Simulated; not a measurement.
## Al2ZnS4 (Fd-3m):H_i (−1), local modes and isotope shifts

Aim: the vibrational modes that H_i brings to Al2ZnS4 (Fd-3m) at charge −1. Model: a cell of 56 host atoms with 1 H put in, relaxed beforehand.

Main program and level: unnamed code; plane-wave PAW DFT, PBEsol; finite-displacement force constants among the atoms nearest to a defect, the others at rest.

## (1) Starting point

The cell holds 57 atoms: 16 Al, 8 Zn, 32 S and 1 H. Its edges and angles: a = 9.974 Å, b = 9.974 Å, c = 9.974 Å, α = 90.0°, β = 90.0°, γ = 90.0°. It derives from Al2ZnS4 (space group Fd-3m). Nearest the centre at fractional (0.463, 0.537, 0.537): H57 at 0.64 Å, S26 at 1.43 Å, Al1 at 1.98 Å, Al6 at 1.98 Å, Al12 at 1.98 Å, S33 at 2.35 Å, S51 at 2.35 Å, S56 at 2.35 Å. The cell carries charge −1.

The cell's shortest repeat is 10.0 Å.

## (2) Vibrational modes, charge −1

Forces under small displacements give the force constants. A mode that lives on the defect needs only the atoms around it, at up to six displacements each.

The 9 atoms nearest to the defect's light atom are displaced in turn, the others stay at rest.

The input, phon.qm1/input.yaml:

```yaml
crystal:
  lattice:
    - [9.9740448, 0.0, 0.0]
    - [0.0, 9.9740448, 0.0]
    - [0.0, 0.0, 9.9740448]
  atoms:
    - { symbol: Al, position: [0.37843149812, 0.37927140105, 0.62179002295] }
    - { symbol: Al, position: [0.37567419635, 0.87580730461, 0.12525371494] }
    - { symbol: Al, position: [0.87497689767, 0.37650534168, 0.12525228778] }
    - { symbol: Al, position: [0.87498241807, 0.87581334071, 0.62455521677] }
    - { symbol: Al, position: [0.37568546899, 0.12551448391, 0.87554762436] }
    - { symbol: Al, position: [0.37843677078, 0.62205263363, 0.37900385414] }
    - { symbol: Al, position: [0.87498200705, 0.12551184664, 0.37624113907] }
    - { symbol: Al, position: [0.87498472197, 0.62481288645, 0.87554308303] }
    - { symbol: Al, position: [0.12468507863, 0.12551541481, 0.62456076915] }
    - { symbol: Al, position: [0.12467737512, 0.62481540799, 0.12525631432] }
    - { symbol: Al, position: [0.62398501584, 0.12551034265, 0.12525410981] }
    - { symbol: Al, position: [0.62122309665, 0.62206714235, 0.62179925898] }
    - { symbol: Al, position: [0.12468904823, 0.37650575384, 0.87555898822] }
    - { symbol: Al, position: [0.12468878131, 0.87581531687, 0.37625020964] }
    - { symbol: Al, position: [0.62123040469, 0.3792686513, 0.37900736498] }
    - { symbol: Al, position: [0.62398637031, 0.87580665923, 0.87555814013] }
    - { symbol: Zn, position: [0.24755032559, 0.24836562795, 0.24811177436] }
    - { symbol: Zn, position: [0.24755086062, 0.75294923172, 0.75269545139] }
    - { symbol: Zn, position: [0.75211975095, 0.24838120762, 0.7526781144] }
    - { symbol: Zn, position: [0.75212989478, 0.7529426563, 0.24811953117] }
    - { symbol: Zn, position: [-0.00016390249, 0.00065952427, 0.00039751606] }
    - { symbol: Zn, position: [-0.00016361858, 0.50066104738, 0.50040053305] }
    - { symbol: Zn, position: [0.49983846028, 0.00066179396, 0.50040179081] }
    - { symbol: Zn, position: [0.49983678763, 0.50066176785, 0.00040173909] }
    - { symbol: S, position: [0.38427011591, 0.11551723631, 0.11526059049] }
    - { symbol: S, position: [0.38041481225, 0.62007881579, 0.61981642929] }
    - { symbol: S, position: [0.88497386978, 0.11552695478, 0.61596065393] }
    - { symbol: S, position: [0.88496860132, 0.6162228601, 0.1152579264] }
    - { symbol: S, position: [0.36564497342, 0.36646884514, 0.86544184205] }
    - { symbol: S, position: [0.36564470457, 0.865701818, 0.36621143355] }
    - { symbol: S, position: [0.86487689071, 0.36646837526, 0.36620772605] }
    - { symbol: S, position: [0.86559930044, 0.86642762872, 0.86616690058] }
    - { symbol: S, position: [0.38042075277, 0.38124601059, 0.38098213932] }
    - { symbol: S, position: [0.38427138956, 0.88580154428, 0.88554261828] }
    - { symbol: S, position: [0.88497328117, 0.38509621712, 0.88553769771] }
    - { symbol: S, position: [0.88497612139, 0.88580080936, 0.38483619658] }
    - { symbol: S, position: [0.36564101812, 0.13562505229, 0.63459221444] }
    - { symbol: S, position: [0.36563480255, 0.63485166652, 0.13535876876] }
    - { symbol: S, position: [0.86559766042, 0.13489211273, 0.13462898463] }
    - { symbol: S, position: [0.86487258419, 0.63485718606, 0.63459041217] }
    - { symbol: S, position: [0.13479160109, 0.36647153579, 0.63459994153] }
    - { symbol: S, position: [0.13405872395, 0.86642870629, 0.1346351472] }
    - { symbol: S, position: [0.63402432776, 0.36646650114, 0.13536428667] }
    - { symbol: S, position: [0.63402744366, 0.86570741469, 0.63459952056] }
    - { symbol: S, position: [0.13406848542, 0.13489373871, 0.86617138835] }
    - { symbol: S, position: [0.13479191762, 0.63485499882, 0.36621130194] }
    - { symbol: S, position: [0.63402860206, 0.13562305712, 0.36620826038] }
    - { symbol: S, position: [0.63402823529, 0.63485261585, 0.86544316086] }
    - { symbol: S, position: [0.1146911258, 0.38509326645, 0.1152683742] }
    - { symbol: S, position: [0.11469523756, 0.88580344058, 0.6159691554] }
    - { symbol: S, position: [0.61923732394, 0.38126002984, 0.61980773731] }
    - { symbol: S, position: [0.61539832056, 0.88579688357, 0.11526811848] }
    - { symbol: S, position: [0.1146965433, 0.11552477415, 0.38484108335] }
    - { symbol: S, position: [0.11469521711, 0.61622511172, 0.8855425383] }
    - { symbol: S, position: [0.61540249005, 0.11552333895, 0.88553953525] }
    - { symbol: S, position: [0.61924807326, 0.62007704884, 0.3809923656] }
    - { symbol: H, position: [0.49981415285, 0.50067229944, 0.50039024161] }
  host:
    repeats: [1, 1, 1]
    atoms:
      - { symbol: Al, position: [0.375, 0.375, 0.625] }
      - { symbol: Al, position: [0.375, 0.875, 0.125] }
      # ... 54 more atoms of the perfect host
total_charge: -1
basis:
  ecutwfc: 420
  xc_grid: 2
hamiltonian:
  xc: pbesol
kpoints:
  mp_grid: { grid: [1, 1, 1] }
scf:
  occupations: { method: fermi_dirac, width: 0.01 }
  max_iter: 80
output: {}
checkpoint:
  read: "../qm1.relax_smeared.run"
  write: "../phon.qm1.run"
  compress: false
  write_wavefunctions: false
  write_every: 100000
phonons:
  supercell: [1, 1, 1]
  displaced_sites: [0, 5, 11, 14, 25, 32, 50, 55, 56]
```

Launch:

```sh
$ dft run input.yaml --threads 4 --pin off --max-ram 7536MiB --backend cpu --events-out ev --progress --plain --runs-dir out
```

Numbers of over 12 decimals in the logs are rounded to 6 here.

What it wrote:

```text
[... repeated set-up lines and file paths are left out, and long positions are rounded to six places ...]
Warning: the atoms were moved onto the symmetric positions of the space group found under crystal.symmetry.tolerance 1.0e-5 (fractional; [...]
Warning: checkpoint.read: the run can stay near the saved state's solution: 56 site(s) moved relative to the saved geometry (max |Δs| = 7.322e-6 fractional); [...]
Engine: dft, aarch64-unknown-linux-gnu
Pseudopotentials: kind: paw
Pseudopotential: Al, paw, valence charge 3, recommended cutoff 420 eV (normal), Al.paw
Pseudopotential: Zn, paw, valence charge 12, recommended cutoff 420 eV (normal), Zn.paw
Pseudopotential: S, paw, valence charge 6, recommended cutoff 420 eV (normal), S.paw
Pseudopotential: H, paw, valence charge 1, recommended cutoff 420 eV (normal), H.paw
Functional definition: PBEsol
  exchange = pbesol_x
  correlation = pbesol_c
Crystal: 57 atoms, lattice volume = 992.234 Å³
Basis set: ecut = 420 eV, 19381 PW (Γ), exchange–correlation on 144×144×144 points (8 copies of the dense FFT grid, shifted against one another)
Bands: 226, of which v1, the nominal top of the filled ones, is band 169 counted from 1 (168 counted from 0)
Symmetry: 6 space group operations
k-points: 1
Non-local potential: Al, projectors of the file, l = 0: 2, l = 1: 2, l = 2: 1
Non-local potential: Zn, projectors of the file, l = 0: 2, l = 1: 2, l = 2: 3, l = 3: 1
Non-local potential: S, projectors of the file, l = 0: 2, l = 1: 2, l = 2: 2
Non-local potential: H, projectors of the file, l = 0: 2, l = 1: 1
PAW form: soft (Blöchl's): semilocal exchange-correlation on the pseudo side does not see the compensation charge
PAW frozen core: Al, regenerated for the run's functional, and the local potential with it (the file was generated under x = pbe(κ = 0.804, μ = 0.219515), c = pbe(β = 0.066725))
PAW frozen core: Zn, regenerated for the run's functional, and the local potential with it (the file was generated under x = pbe(κ = 0.804, μ = 0.219515), c = pbe(β = 0.066725))
PAW frozen core: S, regenerated for the run's functional, and the local potential with it (the file was generated under x = pbe(κ = 0.804, μ = 0.219515), c = pbe(β = 0.066725))
PAW one-centre angular grid: Al, 110 points (default); XC on 64 Gauss nodes
PAW one-centre angular grid: Zn, 590 points (default); XC on 64 Gauss nodes
PAW one-centre angular grid: S, 110 points (default); XC on 64 Gauss nodes
PAW one-centre angular grid: H, 110 points (default); XC on 64 Gauss nodes
Initial density: read from a saved state, or passed on in memory by an earlier SCF of this step, an earlier step, the calling program or the single point that the run made first, carried with its atoms to this geometry
Initial wavefunctions: pseudopotential atomic-orbital guess
Functional: x = pbesol(κ = 0.804, μ = 0.123457), c = pbesol(β = 0.046)
iter 1 solved again at ethr=3.12e-8 eV; its pass at ethr=3.10e-3 eV (dr2=1.06e-4 eV) is discarded
SCF iter   1: F=—  HF=-63019.801706 eV  |F-HF|=—  |Δ(HF+E_count)|=         —  Δρ=3.76e-6  dr2=1.78e-7  ethr=3.12e-8  ⟨swp⟩=13.0  Hψ=2252  notcnv=0  defer=2
preconditioner: auto → Resta (q_TF=auto, 2.280 Å⁻¹)  ε∞=5.2  [insulator: Δε(μ)=1.053 eV  Ē_g=10.614 eV  σ=0.010 eV  W_gap=1.00  n_scr=202 (ndim 8)  ℏωp=21.7 eV  f_vac=0.000  D(μ)=0.00/eV (n_scr^D=0)  ε∞_Penn≈5.2]
SCF iter   2: F=—  HF=-63019.802913 eV  |F-HF|=—  |Δ(HF+E_count)|=   1.21e-3  Δρ=1.80e-6  dr2=5.39e-8  ethr=5.26e-11  ⟨swp⟩=4.0  Hψ=602  notcnv=0  defer=1
SCF iter   3: F=—  HF=-63019.802913 eV  |F-HF|=—  |Δ(HF+E_count)|=   9.01e-9  Δρ=1.14e-6  dr2=2.04e-8  ethr=1.59e-11  ⟨swp⟩=4.0  Hψ=229  notcnv=0  defer=1
SCF iter   4: F=—  HF=-63019.802913 eV  |F-HF|=—  |Δ(HF+E_count)|=   2.71e-9  Δρ=5.37e-7  dr2=2.20e-9  ethr=6.04e-12  ⟨swp⟩=2.0  Hψ=396  notcnv=0  defer=1
[...]
SCF 4 converged in 9 iterations: F = -63019.802903 eV  dr2 = 3.25e-12
[...]
SCF 5 converged in 10 iterations: F = -63019.802902 eV  dr2 = 1.82e-12
[...]
SCF 6 converged in 9 iterations: F = -63019.802878 eV  dr2 = 2.39e-12
[...]
SCF 7 converged in 10 iterations: F = -63019.802884 eV  dr2 = 7.37e-13
[...]
SCF 8 converged in 9 iterations: F = -63019.802888 eV  dr2 = 2.94e-12
[...]
SCF 9 converged in 10 iterations: F = -63019.802885 eV  dr2 = 2.29e-12
Symmetry: 1 space group operations
[...]
SCF 10 converged in 9 iterations: F = -63019.802888 eV  dr2 = 2.89e-12
[...]
SCF 11 converged in 10 iterations: F = -63019.802885 eV  dr2 = 4.03e-12
[...]
SCF 12 converged in 9 iterations: F = -63019.802885 eV  dr2 = 3.21e-12
[...]
SCF 13 converged in 10 iterations: F = -63019.802877 eV  dr2 = 1.06e-12
[...]
SCF 14 converged in 9 iterations: F = -63019.802885 eV  dr2 = 2.93e-12
[...]
SCF 15 converged in 10 iterations: F = -63019.802876 eV  dr2 = 7.88e-13
SCF converged after 8 iterations
Free energy (F): -63019.802913 eV
Harris-Foulkes:  -63019.802913 eV  (|F-HF|=2.91e-11)
Internal energy: -63019.802913 eV  (E = F + TS)
E sigma→0 (E₀):  -63019.802913 eV
Fermi energy:    8.053935 eV
--- Per-component energies (eV) ---
  E_band       = 330.036319
  E_kinetic    = 4951.552953
  E_local      = -20230.707874  (includes V_loc(G=0)·N_el)
  E_nonlocal   = 5981.943874
  E_hartree    = 8381.809734
  E_xc         = -4848.705960
  E_vxc        = -3758.735164  (∫ρ·V_xc dr)
  E_paw        = -40291.555909  (= ΣΔE_a)
  E_vpaw       = -3377.633011  (= ΣTr[D̂ρ^β])
  E_aug_tail   = -0.004019  (compensation charges beyond the density's cutoff)
  E_ewald      = -16972.803152
  E_core_change = 8.667441  (= ΣΔE_core)
  E_smearing   = -0.000000  (= −TS)
  E_closure    = 0.000000  (closes the sum)
  E_deformation_potential = -13.413782  (in the stress; not in F)
  Σ components = -63019.802913   (vs F -63019.802913, Δ=0.00e0)
--- Forces (eV/Å), atoms counted from 1 ---
  atom   1  Al     0.00069863     0.00060273    -0.00060273
  atom   2  Al    -0.00003270    -0.00031517     0.00031517
  [... 3 atoms left out ...]
  atom   6  Al     0.00074037    -0.00074037     0.00074037
  [... 5 atoms left out ...]
  atom  12  Al    -0.00060273    -0.00069863    -0.00060273
  [... 2 atoms left out ...]
  atom  15  Al    -0.00060273     0.00060273     0.00069863
  [... 2 atoms left out ...]
  atom  18  Zn    -0.00117945     0.00117945     0.00080314
  [... 7 atoms left out ...]
  atom  26  S      0.00154678    -0.00154678    -0.00180024
  [... 6 atoms left out ...]
  atom  33  S      0.00154678     0.00180024     0.00154678
  [... 17 atoms left out ...]
  atom  51  S     -0.00116782     0.00116782    -0.00116782
  [... 4 atoms left out ...]
  atom  56  S     -0.00180024    -0.00154678     0.00154678
  atom  57  H      0.00015712    -0.00015712     0.00015712
  max |Σ_I F_I| component: 4.63e-7 eV/Å
--- Band table (eV) ---
  k-point 0: bands = ["-7.7185", "-7.0999", "-6.9049", "-6.9049", [... 218 left out ...] "13.5809", "13.5809", "13.5810", "13.6542"]
--- Phonons: 14 displaced members + reference (amplitude 0.0025 Å, Σ member SCF iterations 133) ---
  symmetry images taken by strict's conditions (phonons.symmetry_images: auto; settled by no image being taken that strict refuses)
  force constants formed among 9 of 57 sites (Al 0, Al 5, Al 11, Al 14, S 25, S 32, S 50, S 55, H 56); the other 48 at rest. The modes move the named sites alone.
  the frequencies, the zero-point energy and the sums are of the block with the acoustic sum rule laid on its rows. Row sums over every site: 9.1e-5 eV/Å² at the most
  transpose residual: 1.1e-5 eV/Å²
  largest component of a force at the reference: 1.8e-3 eV/Å on a named site, 1.2e-3 eV/Å on a site at rest
  frequencies among the named sites at Γ of the cell (cm⁻¹): 185.32 185.33 185.33 189.58 189.59 189.59 227.32 227.32 242.92 242.95 242.95 270.66 304.59 304.59 304.59 307.19 307.19 340.43 340.45 340.45 380.96 380.96 380.96 398.85 930.91 931.07 931.07
  unstable modes among the named sites: 0
  frequencies as built, with no sum rule (cm⁻¹): 185.32 185.33 185.33 189.58 189.59 189.59 227.32 227.32 242.92 242.95 242.95 270.66 304.59 304.59 304.59 307.19 307.19 340.43 340.45 340.45 380.96 380.96 380.96 398.85 930.91 931.07 931.07
  zero-point energy: 0.586639 eV/cell   skipped modes (ω ≤ 0): 0
  not written: the harmonic force-constant file, the file of eigenvectors (these modes' are written with the force constants), the density of states and the dispersion, which are of every site
```

Elapsed: 92 s, on 4 threads of Arm Neoverse V1, shared host; peak memory 1.1 GiB.

Frequencies (cm⁻¹): 185, 185, 185, 190, 190, 190, 227, 227, 243, 243, 243, 271, 305, 305, 305, 307, 307, 340, 340, 340, 381, 381, 381, 399, 931, 931, 931.

The highest modes, neighbours within 0.3 cm⁻¹ together, with the atoms that hold the largest share of the mass-weighted motion:

```csv
mode (cm⁻¹),modes,mostly on,share
931,3,H57,0.98
399,1,4 Al atoms,0.52
381,3,4 Al atoms,0.50
340,3,4 Al atoms,0.52
307,2,4 S atoms,0.57
```

Displacements in the mode at 931 cm⁻¹ (one member of the set), the longest set to 1:

```
atom     x     y     z
 H57  0.00  0.71  0.71
```

The same force constants with one atom's mass changed (harmonic; one of equivalent atoms and modes; a selection: the three modes with most weight on each atom were tried, and rows pass where the shift fits the atom's share). 0.113 u is the muon, whose zero-point motion makes the harmonic value poor.

```csv
atom,mass (u),new mass (u),mode (cm⁻¹),with the new mass (cm⁻¹),old over new
H57,1.008,0.113,931,2751,0.338
H57,1.008,2.014,931,667,1.396
H57,1.008,3.016,931,554,1.679
```

## (3) What came out

```yaml
atoms_displaced: 9
highest_modes: 931 (3 modes), 399, 381 (3 modes), 340 (3 modes) cm⁻¹
highest_mode_lies_on: H57, share 0.98
```

**Reading.** The highest mode among the displaced atoms lies at 931 cm⁻¹, with a share of 0.98 on H57. More than 3 % above the host's highest zone-centre mode (472 cm⁻¹, from a linear-response run of the host's unit cell, which may be at another functional or a lower cutoff, so it is good to some per cent) lie 931 cm⁻¹ (3 modes, H57). A mode above the host's spectrum can't spread into the crystal, and holding atoms can only lower the highest mode, so that one is local unless the host has higher modes off the zone centre. In the relaxed cell the nearest neighbours of H57 are S33 at 2.06 Å, S26 at 2.06 Å and S56 at 2.06 Å. Whether the electrons beyond those of H⁺ bind to the hydrogen or fill the cell's lowest conduction state wasn't tested here; in the second case these are the modes of H⁺ beside free electrons. Deuterium moves the 931 cm⁻¹ mode to 667 cm⁻¹, a ratio of 1.396 against √2 = 1.414 for a hydrogen on a fixed wall. Limits: harmonic modes at zero temperature, the far atoms held, one cell of 57 atoms sampled at the zone centre, and PBEsol's own bond lengths, which move frequencies by a few per cent.

[Logs are printed without paths, hosts, clocks, repeated set-up lines and the standing remarks that a program may print on its own settings, such as how far it seeks lower states.]

[Hosts, paths, dates, database ids (printed as entryN), source tags and the programs' standing remarks are cut or masked in the printed files.]

[For some hosts the program warned that the k-mesh of the response run may be too coarse for force constants and the static dielectric constant; such warnings are not shown here.]
